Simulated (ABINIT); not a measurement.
# Quasiparticle gap of WO3 (Pm-3m) in ABINIT, part 2 of 3

How does a plane-wave GW calculation on WO3 (Pm-3m) run from the first input to the gap?

ABINIT 10.8.3; LDA and many-body steps on it, plane waves. Known limits of the many-body steps: not at the basis limit; no spin-orbit coupling; coarse k mesh.

So far. Step 2 (Ground state): The gap is indirect, with the least direct gap 1.06 eV higher.

**3. Bands along the symmetry lines**

Level of this step: DFT, LDA, plane waves, norm-conserving pseudopotentials (ABINIT).

Levels along a band path, at the cheap level, show where the edges lie and whether the meshes to come will hold them.

run.abi reads:

```
acell 3*1.0 Angstrom
rprim 
  3.806204750000 0.000000000000 0.000000000000
  0.000000000000 3.806204750000 0.000000000000
  0.000000000000 0.000000000000 3.806204750000
ntypat 2
znucl 74 8
natom 4
typat 1 2 2 2
xred 
  0.000000000000 0.000000000000 0.000000000000
  0.000000000000 0.000000000000 0.500000000000
  0.000000000000 0.500000000000 0.000000000000
  0.500000000000 0.000000000000 0.000000000000
pp_dirpath "pseudos"
pseudos "W.upf, O.upf"
ecut 36
iscf -2
irdden 1
kptopt 0
nkpt 50
kpt 
  0.00000000 0.00000000 0.00000000
  0.00000000 0.06250000 0.00000000
  0.00000000 0.12500000 0.00000000
  0.00000000 0.18750000 0.00000000
  0.00000000 0.25000000 0.00000000
  0.00000000 0.31250000 0.00000000
  0.00000000 0.37500000 0.00000000
  0.00000000 0.43750000 0.00000000
  0.00000000 0.50000000 0.00000000
  0.06250000 0.50000000 0.00000000
  0.12500000 0.50000000 0.00000000
  0.18750000 0.50000000 0.00000000
  0.25000000 0.50000000 0.00000000
  0.31250000 0.50000000 0.00000000
  0.37500000 0.50000000 0.00000000
  0.43750000 0.50000000 0.00000000
  0.50000000 0.50000000 0.00000000
  0.43750000 0.43750000 0.00000000
  0.37500000 0.37500000 0.00000000
  0.31250000 0.31250000 0.00000000
  0.25000000 0.25000000 0.00000000
  0.18750000 0.18750000 0.00000000
  0.12500000 0.12500000 0.00000000
  0.06250000 0.06250000 0.00000000
  0.00000000 0.00000000 0.00000000
  0.06250000 0.06250000 0.06250000
  0.12500000 0.12500000 0.12500000
  0.18750000 0.18750000 0.18750000
  0.25000000 0.25000000 0.25000000
  0.31250000 0.31250000 0.31250000
  0.37500000 0.37500000 0.37500000
  0.43750000 0.43750000 0.43750000
  0.50000000 0.50000000 0.50000000
  0.43750000 0.50000000 0.43750000
  0.37500000 0.50000000 0.37500000
  0.31250000 0.50000000 0.31250000
  0.25000000 0.50000000 0.25000000
  0.18750000 0.50000000 0.18750000
  0.12500000 0.50000000 0.12500000
  0.06250000 0.50000000 0.06250000
  0.00000000 0.50000000 0.00000000
  0.50000000 0.50000000 0.50000000
  0.50000000 0.50000000 0.43750000
  0.50000000 0.50000000 0.37500000
  0.50000000 0.50000000 0.31250000
  0.50000000 0.50000000 0.25000000
  0.50000000 0.50000000 0.18750000
  0.50000000 0.50000000 0.12500000
  0.50000000 0.50000000 0.06250000
  0.50000000 0.50000000 0.00000000
istwfk *1
nband 23
nbdbuf 2
tolwfr 1e-08
nstep 40
prtwf 0
prtvol 0
indata_prefix "in"
outdata_prefix "out"
tmpdata_prefix "tmp"
```

The run is started by

```sh
> OMP_NUM_THREADS=1 mpirun -n 8 abinit run.abi > log
```

Numbers of over 12 decimals in the logs are rounded to 6 here.

The program printed:

```text
.Version 10.8.3 of ABINIT. v10.8.2 released Aug 2026.

 Symmetries : space group Pm -3 m (#221); Bravais cP (primitive cubic)
[... echo of the input left out ...]
== DATASET  1 ==================================================================
-   mpi_nproc: 8, omp_nthreads: 1 (-1 if OMP is not activated)

--- !DatasetInfo
iteration_state: {dtset: 1, }
dimensions: {natom: 4, nkpt: 50, mband: 23, nsppol: 1, nspinor: 1, nspden: 1, mpw: 3887, }
cutoff_energies: {ecut:  36.0, pawecutdg:  -1.0, }
electrons: {nelect:   3.20000000E+01, charge:   0.00000000E+00, occopt:   1.00000000E+00, tsmear:   1.00000000E-02, }

 Real(R)+Recip(G) space primitive vectors, cartesian coordinates (Bohr,Bohr^-1):
 R(1)=  7.1926846  0.0000000  0.0000000  G(1)=  0.1390301  0.0000000  0.0000000
 R(2)=  0.0000000  7.1926846  0.0000000  G(2)=  0.0000000  0.1390301  0.0000000
 R(3)=  0.0000000  0.0000000  7.1926846  G(3)=  0.0000000  0.0000000  0.1390301
 Unit cell volume ucvol=  3.7211146E+02 bohr^3
 Angles (23,13,12)=  9.00000000E+01  9.00000000E+01  9.00000000E+01 degrees

 getcut: wavevector=  0.0000  0.0000  0.0000  ngfft=  40  40  40
         ecut(hartree)=     36.000   => boxcut(ratio)=   2.05898

--- Pseudopotential description ------------------------------------------------
- W Generated using ONCVPSP code by D. R. Hamann
- 74.00000  14.00000  180309                  znucl, zion, pspdat
12 -1012 3 -1 1380                            pspcod,pspxc,lmax,lloc,mmax
     nproj     2     2     2     2
  pspatm : epsatm=   11.27607432
         --- l  ekb(1:nproj) -->
             0   13.067706    1.861453
             1    9.142164    1.419943
             2    4.508223    0.515609
[...]
pspatm: atomic psp has been read  and splines computed

- O Generated using ONCVPSP code by D. R. Hamann
-  8.00000   6.00000  201201                  znucl, zion, pspdat
12 -1012 2 -1 926                             pspcod,pspxc,lmax,lloc,mmax
     nproj     2     2     1     0
  pspatm : epsatm=    6.27558587
         --- l  ekb(1:nproj) -->
[...]
2   -1.033686
 pspatm: atomic psp has been read  and splines computed

--------------------------------------------------------------------------------

================================================================================
 prteigrs : about to open file out_EIG
 Non-SCF case, kpt    1 (  0.00000  0.00000  0.00000), residuals and eigenvalues=
  6.89E-09  1.75E-09  2.44E-09  5.13E-09  6.73E-09  2.33E-09  5.49E-09  2.55E-09
  4.71E-09  6.33E-09  3.96E-09  5.61E-09  6.54E-09  2.21E-09  6.02E-09  5.72E-09
  2.36E-09  4.82E-09  8.48E-09  9.26E-09  4.60E-09  3.34E-09  5.64E-05
 -2.6210E+00 -1.3049E+00 -1.3049E+00 -1.3049E+00 -5.3834E-01 -5.0744E-01
 -5.0744E-01  1.2308E-02  1.2308E-02  1.2308E-02  8.4199E-02  8.4199E-02
  8.4199E-02  8.8370E-02  8.8370E-02  8.8370E-02  1.4724E-01  1.4724E-01
[...]
3.2730E-01  3.9790E-01  5.0385E-01  5.7394E-01  5.7397E-01
 Non-SCF case, kpt   50 (  0.50000  0.50000  0.00000), residuals and eigenvalues=
[...]
-4.5975E-01 -1.3641E-01 -1.2532E-01 -7.6231E-02 -2.3487E-03 -2.3487E-03
  4.4301E-02  5.6534E-02  5.6534E-02  1.2705E-01  2.7753E-01  2.7753E-01
  3.2727E-01  3.8839E-01  5.0678E-01  5.7263E-01  5.7269E-01

--- !ResultsGS
iteration_state: {dtset: 1, }
comment   : Summary of ground state results
lattice_vectors:
- [  7.1926846,   0.0000000,   0.0000000, ]
- [  0.0000000,   7.1926846,   0.0000000, ]
- [  0.0000000,   0.0000000,   7.1926846, ]
lattice_lengths: [   7.19268,    7.19268,    7.19268, ]
lattice_angles: [ 90.000,  90.000,  90.000, ] # degrees, (23, 13, 12)
lattice_volume:   3.7211146E+02
convergence: {deltae:  0.000E+00, res2:  0.000E+00, residm:  9.983E-09, diffor:  0.000E+00, }
etotal    :  -1.25525933E+02
entropy   :   0.00000000E+00
fermie    :   1.27486584E-01
cartesian_stress_tensor: null
pressure_GPa: null
xred      :
- [  0.0000E+00,   0.0000E+00,   0.0000E+00,  W]
- [  0.0000E+00,   0.0000E+00,   5.0000E-01,  O]
- [  0.0000E+00,   5.0000E-01,   0.0000E+00,  O]
- [  5.0000E-01,   0.0000E+00,   0.0000E+00,  O]
cartesian_forces: null
force_length_stats: {min: null, max: null, mean: null, }

 Integrated electronic density in atomic spheres:
 ------------------------------------------------
 Atom  Sphere_radius  Integrated_density
[...]
================================================================================

 ----iterations are completed or convergence reached----

 Mean square residual over all n,k,spin=   52.411E-10; max=  99.826E-10
 reduced coordinates (array xred) for    4 atoms
[...]
0.000000000000      0.500000000000      0.000000000000
       0.500000000000      0.000000000000      0.000000000000

 cartesian coordinates (angstrom) at end:
    1      0.000000     0.000000     0.000000
    2      0.000000     0.000000     1.903102
    3      0.000000     1.903102     0.000000
    4      1.903102     0.000000     0.000000
 length scales=  1.889726125908  1.889726125908  1.889726125908 bohr
              =  1.000000000000  1.000000000000  1.000000000000 angstroms
 prteigrs : about to open file out_EIG
 Eigenvalues (hartree) for nkpt=  50  k points:
 kpt#   1, nband= 23, wtk=  1.00000, kpt=  0.0000  0.0000  0.0000 (reduced coord)
[...]
kpt#   2, nband= 23, wtk=  1.00000, kpt=  0.0000  0.0625  0.0000 (reduced coord)
[...]
kpt#   3, nband= 23, wtk=  1.00000, kpt=  0.0000  0.1250  0.0000 (reduced coord)
[...]
kpt#  49, nband= 23, wtk=  1.00000, kpt=  0.5000  0.5000  0.0625 (reduced coord)
[...]
0.27866    0.27866    0.32730    0.39790    0.50385    0.57394    0.57397
 kpt#  50, nband= 23, wtk=  1.00000, kpt=  0.5000  0.5000  0.0000 (reduced coord)
  -2.62095   -1.30739   -1.30739   -1.30460   -0.51592   -0.45975   -0.45975   -0.13641
  -0.12532   -0.07623   -0.00235   -0.00235    0.04430    0.05653    0.05653    0.12705
   0.27753    0.27753    0.32727    0.38839    0.50678    0.57263    0.57269

== END DATASET(S) ==============================================================
================================================================================

 -outvars: echo values of variables after computation  --------
            nband          23
             nkpt          50
          spgroup         221
 [... the other variables as echoed above ...]

 Calculation completed.
```

Wall time 27 s (8 MPI ranks of Arm Neoverse N1, shared host); peak memory 0.54 GiB.

Numbers from this step:

- gap: 0.5374 eV
- k of the valence top: 0.5, 0.5, 0.5
- k of the conduction bottom: 0, 0, 0
- least direct gap: 1.602 eV

The gap is 0.537 eV, as in the run before at this level.

Electronic bands along the path, in eV, zero at the top of the highest filled band:

| point | band 13 | band 14 | band 15 | band 16 | band 17 | band 18 | band 19 | band 20 |
| --- | --- | --- | --- | --- | --- | --- | --- | --- |
| Γ | -1.18 | -1.06 | -1.06 | -1.06 | 0.54 | 0.54 | 0.54 | 5.64 |
| halfway | -2.09 | -1.33 | -1.09 | -1.09 | 0.57 | 2.57 | 2.57 | 5.65 |
| X | -2.49 | -1.48 | -1.08 | -1.08 | 0.59 | 4.06 | 4.06 | 5.66 |
| halfway | -2.06 | -2.01 | -1.68 | -0.59 | 2.59 | 4.07 | 4.58 | 6.79 |
| M | -2.26 | -1.93 | -1.93 | -0.01 | 4.08 | 4.08 | 5.44 | 7.10 |
| halfway | -1.96 | -1.76 | -1.70 | -0.75 | 2.49 | 2.66 | 3.43 | 6.60 |
| Γ | -1.18 | -1.06 | -1.06 | -1.06 | 0.54 | 0.54 | 0.54 | 5.64 |
| halfway | -3.99 | -0.92 | -0.92 | -0.62 | 3.25 | 3.54 | 3.54 | 8.88 |
| R | -5.44 | 0.00 | 0.00 | 0.00 | 5.46 | 5.46 | 5.46 | 8.74 |
| halfway | -3.99 | -0.81 | -0.80 | -0.47 | 3.45 | 4.52 | 4.68 | 9.26 |
| X | -2.49 | -1.48 | -1.08 | -1.08 | 0.59 | 4.06 | 4.06 | 5.66 |
| jump to R | -5.44 | 0.00 | 0.00 | 0.00 | 5.46 | 5.46 | 5.46 | 8.74 |
| halfway | -4.76 | -0.62 | -0.62 | -0.01 | 4.61 | 4.61 | 5.45 | 9.43 |
| M | -2.26 | -1.93 | -1.93 | -0.01 | 4.08 | 4.08 | 5.44 | 7.10 |

**4. Empty states on the mesh, 4×4×4 mesh, 56 bands**

The sums over transitions need many empty states on a uniform mesh; this step solves for them.

run.abi reads:

```
acell 3*1.0 Angstrom
rprim 
  3.806204750000 0.000000000000 0.000000000000
  0.000000000000 3.806204750000 0.000000000000
  0.000000000000 0.000000000000 3.806204750000
ntypat 2
znucl 74 8
natom 4
typat 1 2 2 2
xred 
  0.000000000000 0.000000000000 0.000000000000
  0.000000000000 0.000000000000 0.500000000000
  0.000000000000 0.500000000000 0.000000000000
  0.500000000000 0.000000000000 0.000000000000
pp_dirpath "pseudos"
pseudos "W.upf, O.upf"
ecut 36
ngkpt 4 4 4
nshiftk 1
shiftk 0 0 0
kptopt 1
chksymbreak 0
iscf -2
irdden 1
istwfk *1
nband 56
nbdbuf 4
tolwfr 1e-09
nstep 60
prtvol 0
indata_prefix "in"
outdata_prefix "out"
tmpdata_prefix "tmp"
```

The program printed:

```text
.Version 10.8.3 of ABINIT. v10.8.2 released Aug 2026.

 Symmetries : space group Pm -3 m (#221); Bravais cP (primitive cubic)
[... echo of the input left out ...]
== DATASET  1 ==================================================================
-   mpi_nproc: 8, omp_nthreads: 1 (-1 if OMP is not activated)
-    --> not optimal distribution: autoparal keyword recommended in input file <--

--- !DatasetInfo
iteration_state: {dtset: 1, }
dimensions: {natom: 4, nkpt: 10, mband: 56, nsppol: 1, nspinor: 1, nspden: 1, mpw: 3887, }
cutoff_energies: {ecut:  36.0, pawecutdg:  -1.0, }
electrons: {nelect:   3.20000000E+01, charge:   0.00000000E+00, occopt:   1.00000000E+00, tsmear:   1.00000000E-02, }

 Real(R)+Recip(G) space primitive vectors, cartesian coordinates (Bohr,Bohr^-1):
 R(1)=  7.1926846  0.0000000  0.0000000  G(1)=  0.1390301  0.0000000  0.0000000
 R(2)=  0.0000000  7.1926846  0.0000000  G(2)=  0.0000000  0.1390301  0.0000000
 R(3)=  0.0000000  0.0000000  7.1926846  G(3)=  0.0000000  0.0000000  0.1390301
 Unit cell volume ucvol=  3.7211146E+02 bohr^3
 Angles (23,13,12)=  9.00000000E+01  9.00000000E+01  9.00000000E+01 degrees

 getcut: wavevector=  0.0000  0.0000  0.0000  ngfft=  40  40  40
         ecut(hartree)=     36.000   => boxcut(ratio)=   2.05898

--- Pseudopotential description ------------------------------------------------
- W Generated using ONCVPSP code by D. R. Hamann
- 74.00000  14.00000  180309                  znucl, zion, pspdat
12 -1012 3 -1 1380                            pspcod,pspxc,lmax,lloc,mmax
     nproj     2     2     2     2
  pspatm : epsatm=   11.27607432
         --- l  ekb(1:nproj) -->
             0   13.067706    1.861453
             1    9.142164    1.419943
             2    4.508223    0.515609
[...]
pspatm: atomic psp has been read  and splines computed

- O Generated using ONCVPSP code by D. R. Hamann
-  8.00000   6.00000  201201                  znucl, zion, pspdat
12 -1012 2 -1 926                             pspcod,pspxc,lmax,lloc,mmax
     nproj     2     2     1     0
  pspatm : epsatm=    6.27558587
         --- l  ekb(1:nproj) -->
[...]
2   -1.033686
 pspatm: atomic psp has been read  and splines computed

--------------------------------------------------------------------------------

================================================================================
 prteigrs : about to open file out_EIG
 Non-SCF case, kpt    1 (  0.00000  0.00000  0.00000), residuals and eigenvalues=
  5.50E-10  8.06E-11  1.88E-10  8.37E-10  1.72E-10  2.01E-10  4.58E-10  2.34E-10
  3.46E-10  3.84E-10  1.32E-10  3.85E-10  5.80E-10  2.08E-10  5.35E-10  9.43E-10
  1.97E-10  3.84E-10  5.67E-10  3.44E-10  3.53E-10  1.40E-10  1.18E-10  4.95E-10
[...]
-2.6210E+00 -1.3049E+00 -1.3049E+00 -1.3049E+00 -5.3834E-01 -5.0744E-01
 -5.0744E-01  1.2308E-02  1.2308E-02  1.2308E-02  8.4199E-02  8.4199E-02
  8.4199E-02  8.8370E-02  8.8370E-02  8.8370E-02  1.4724E-01  1.4724E-01
[...]
1.4874E+00  1.4874E+00  1.4874E+00  1.4991E+00  1.4991E+00  1.5660E+00
  1.5660E+00  1.5660E+00  1.5720E+00  1.5720E+00  1.5720E+00  1.6341E+00
  1.6341E+00  1.6440E+00
 prteigrs : prtvol=0 or 1, do not print more k-points.

--- !ResultsGS
iteration_state: {dtset: 1, }
comment   : Summary of ground state results
lattice_vectors:
- [  7.1926846,   0.0000000,   0.0000000, ]
- [  0.0000000,   7.1926846,   0.0000000, ]
- [  0.0000000,   0.0000000,   7.1926846, ]
lattice_lengths: [   7.19268,    7.19268,    7.19268, ]
lattice_angles: [ 90.000,  90.000,  90.000, ] # degrees, (23, 13, 12)
lattice_volume:   3.7211146E+02
convergence: {deltae:  0.000E+00, res2:  0.000E+00, residm:  9.955E-10, diffor:  0.000E+00, }
etotal    :  -1.25525933E+02
entropy   :   0.00000000E+00
fermie    :   1.27486584E-01
cartesian_stress_tensor: null
pressure_GPa: null
xred      :
- [  0.0000E+00,   0.0000E+00,   0.0000E+00,  W]
- [  0.0000E+00,   0.0000E+00,   5.0000E-01,  O]
- [  0.0000E+00,   5.0000E-01,   0.0000E+00,  O]
- [  5.0000E-01,   0.0000E+00,   0.0000E+00,  O]
cartesian_forces: null
force_length_stats: {min: null, max: null, mean: null, }

 Integrated electronic density in atomic spheres:
 ------------------------------------------------
 Atom  Sphere_radius  Integrated_density
[...]
================================================================================

 ----iterations are completed or convergence reached----

 Mean square residual over all n,k,spin=   48.887E-11; max=  99.549E-11
 reduced coordinates (array xred) for    4 atoms
[...]
0.000000000000      0.500000000000      0.000000000000
       0.500000000000      0.000000000000      0.000000000000

 cartesian coordinates (angstrom) at end:
    1      0.000000     0.000000     0.000000
    2      0.000000     0.000000     1.903102
    3      0.000000     1.903102     0.000000
    4      1.903102     0.000000     0.000000
 length scales=  1.889726125908  1.889726125908  1.889726125908 bohr
              =  1.000000000000  1.000000000000  1.000000000000 angstroms
 prteigrs : about to open file out_EIG
 Eigenvalues (hartree) for nkpt=  10  k points:
 kpt#   1, nband= 56, wtk=  0.01563, kpt=  0.0000  0.0000  0.0000 (reduced coord)
[...]
1.22088    1.22088    1.48738    1.48738    1.48738    1.49914    1.49914    1.56597
   1.56597    1.56597    1.57204    1.57204    1.57204    1.63408    1.63409    1.64399
 prteigrs : prtvol=0 or 1, do not print more k-points.

== END DATASET(S) ==============================================================
================================================================================

 -outvars: echo values of variables after computation  --------
            nband          56
             nkpt          10
          spgroup         221
 [... the other variables as echoed above ...]

 Calculation completed.
```

The job ended after 20 s (8 MPI ranks; peak memory 0.5 GiB; 2.6 min of CPU time).

Numbers from this step:

```
gap                                                           : 0.5374 eV
k of the valence top                                          : 0.5, 0.5, 0.5
k of the conduction bottom                                    : 0, 0, 0
least direct gap                                              : 1.602 eV
k points computed                                             : 10
lowest point of the top converged band, above the valence top : 36.93 eV
```

On this mesh the gap is 0.537 eV.

**5. Screening, 4×4×4 mesh, 52 bands, screening to 106.1 eV**

The RPA dielectric matrix is built and inverted for each q.

This step: RPA screening on LDA, plane waves, norm-conserving pseudopotentials.

run.abi, as its differences from that of step 4:

```diff
@@ -22,10 +22,11 @@
 chksymbreak 0
-iscf -2
-irdden 1
 istwfk *1
-nband 56
-nbdbuf 4
-tolwfr 1e-09
-nstep 60
-prtvol 0
+occopt 1
+irdwfk 1
+optdriver 3
+nband 52
+ecuteps 3.9
+inclvkb 2
+awtr 1
+symchi 1
 indata_prefix "in"
```

The program printed:

```text
.Version 10.8.3 of ABINIT. v10.8.2 released Aug 2026.

 Symmetries : space group Pm -3 m (#221); Bravais cP (primitive cubic)
[... echo of the input left out ...]
== DATASET  1 ==================================================================
-   mpi_nproc: 8, omp_nthreads: 1 (-1 if OMP is not activated)

--- !DatasetInfo
iteration_state: {dtset: 1, }
dimensions: {natom: 4, nkpt: 10, mband: 52, nsppol: 1, nspinor: 1, nspden: 1, mpw: 3887, }
cutoff_energies: {ecut:  36.0, pawecutdg:  -1.0, }
electrons: {nelect:   3.20000000E+01, charge:   0.00000000E+00, occopt:   1.00000000E+00, tsmear:   1.00000000E-02, }

 SCREENING: Calculation of the susceptibility and dielectric matrices

 Based on a program developped by R.W. Godby, V. Olevano, G. Onida, and L. Reining.
 Incorporated in ABINIT by V. Olevano, G.-M. Rignanese, and M. Torrent.
.Using double precision arithmetic ; gwpc =  8

[... cell and pseudopotentials left out ...]
--------------------------------------------------------------------------------

 ==== K-mesh for the wavefunctions ====
 Number of points in the irreducible wedge :    10
[... list of points left out ...]
 Together with 48 symmetry operations and time-reversal symmetry
 yields    64 points in the full Brillouin Zone.

 ==== Q-mesh for the screening function ====
 Number of points in the irreducible wedge :    10
[... list of points left out ...]
 Together with 48 symmetry operations and time-reversal symmetry
 yields    64 points in the full Brillouin Zone.

 setmesh: FFT mesh size selected  =    25x   25x   25
          total number of points  =        15625

 vcoul_init : cutoff-mode = AUXILIARY_FUNCTION
 q-points for optical limit:   1
     1)      0.000010    0.000020    0.000030

- screening: taking advantage of time-reversal symmetry
- Maximum band index for partially occupied states nbvw = 16
- Remaining bands to be divided among processors   nbcw = 36
- Number of bands treated by each node ~4

 Number of electrons calculated from density =   32.0000; Expected =   32.0000
 average of density, n =  0.085996
 r_s =    1.4054
 omega_plasma =   28.2875 [eV]

 calculating chi0 at frequencies [eV] :
  1    0.000000E+00    0.000000E+00
  2    0.000000E+00    2.828747E+01

--------------------------------------------------------------------------------
  q-point number  1        q = ( 0.000000, 0.000000, 0.000000) [r.l.u.]
--------------------------------------------------------------------------------
[... chi0 elements left out ...]
 For q-point:  0.000010 0.000020 0.000030
  dielectric constant =  16.5475
  dielectric constant without local fields =  17.2350

  Average fulfillment of the sum rule on Im[epsilon] for q-point    1 :     43.62  [%]
[... wings left out ...]
  q-point number  2        q = ( 0.250000, 0.000000, 0.000000) [r.l.u.]
--------------------------------------------------------------------------------
[... chi0 elements left out ...]
  Average fulfillment of the sum rule on Im[epsilon] for q-point    2 :     66.24  [%]

 [... 8 further q-points ...]
```

It took 18 s on 8 MPI ranks; peak memory 1.4 GiB; 2.4 min of CPU time.

This step gave:

```yaml
eps_infinity_with_local_fields_on_this_mesh_along_the_program_s_q_direction: 16.55
the_same_without_local_fields: 17.23
plasma_frequency: 28.29 eV
plane_waves_in_the_screening_matrix: 147
```

Local fields lower ε∞ by 4 %. On a Γ-centred mesh this coarse the value itself is usually too large, while a short band sum pulls it down.

(Continued in part 3 of 3.)

[Paths, hosts, dates, memory and timing lines, banners, echoed tables and standing remarks are left out of the program output.]

[Logs are printed without paths, hosts, clocks, repeated set-up lines and the standing remarks that a program may print on its own settings, such as how far it seeks lower states.]

[Runs of the session that timed out or met a known fault of the program may be left out.]

[Hosts, paths, dates, database ids (printed as entryN), source tags and the programs' standing remarks are cut or masked in the printed files.]

[G0W0 gaps are taken among the corrected bands and points alone; a level outside them can change the order at an edge.]

[Where the unnamed code stands beside ABINIT at settings called matched, ABINIT's density can come from a denser mesh and the files from another edition; pairs whose starting gaps differed by over 0.03 eV were left out, so agreement reads better than it is.]
